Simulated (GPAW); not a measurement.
Entries from a set of simulations; values are calculated unless marked as measured.

**Screening of a field by a 8-layer slab of Fe(100)**

The cell holds 8 atoms: 8 Fe. Its edges and angles: a = 2.870 Å, b = 2.870 Å, c = 24.045 Å, α = 90.0°, β = 90.0°, γ = 90.0°. Vacuum lies along c.

```xyz
8
Lattice="2.8700 0.0000 0.0000 0.0000 2.8700 0.0000 0.0000 0.0000 24.0450" Properties=species:S:1:pos:R:3
Fe    1.4350    1.4350    7.0000
Fe    0.0000    0.0000    8.4350
Fe    1.4350    1.4350    9.8700
Fe    0.0000    0.0000   11.3050
Fe    1.4350    1.4350   12.7122
Fe    0.0000    0.0000   14.1265
Fe    1.4350    1.4350   15.5759
Fe    0.0000    0.0000   16.9485
```

```
method                                         : GPAW, PAW setups; slab in vacuum (and 2 further levels or steps)
program                                        : GPAW 26.7.0
settings of one run                            : mode pw, cutoff 400 eV, PBE, k mesh (11, 11), fermi-dirac smearing, smearing width 0.1 eV, nbands 160, dipole on, probe 4.8 Å, collinear spin, starting moments 2.5 2.5 2.5 2.5 2.5 2.5 2.5 2.5 μB
cost                                           : 10 runs, 15 h in all on 1 thread of Arm Neoverse N1, shared host (the runs of this entry)
notes                                          : One magnetic start was tried; another order may lie lower. The in-plane lattice was kept as typed, which isn’t the functional’s own and leaves some strain; spin-orbit coupling and temperature are left out.
work function, both faces                      : 3.89 eV
dipole along the normal                        : -0.0011 e Å, near the numerical noise
induced dipole per field                       : 0.613 e Å per V/Å
out-of-plane polarisability per area, α/(ε0 A) : 13.5 Å
```

The field induces 0.613 e Å per V/Å, a polarisable thickness α/(ε0 A) of 13.5 Å beside 9.95 Å between the outermost nuclei. A perfect conductor would give the distance between its two image planes; a dielectric of thickness t gives t(1 - 1/ε). The measured value for this face is 4.75 eV (as compiled in "Anisotropic work function of elemental crystals", 2019, arxiv:1902.07811); the relaxed upper face lies 0.86 eV under it with PBE. Measured work functions scatter by a tenth of an eV or more between methods.

[Logs are printed without paths, hosts, clocks, repeated set-up lines and the standing remarks that a program may print on its own settings, such as how far it seeks lower states.]

[Hosts, paths, dates, database ids (printed as entryN), source tags and the programs' standing remarks are cut or masked in the printed files.]
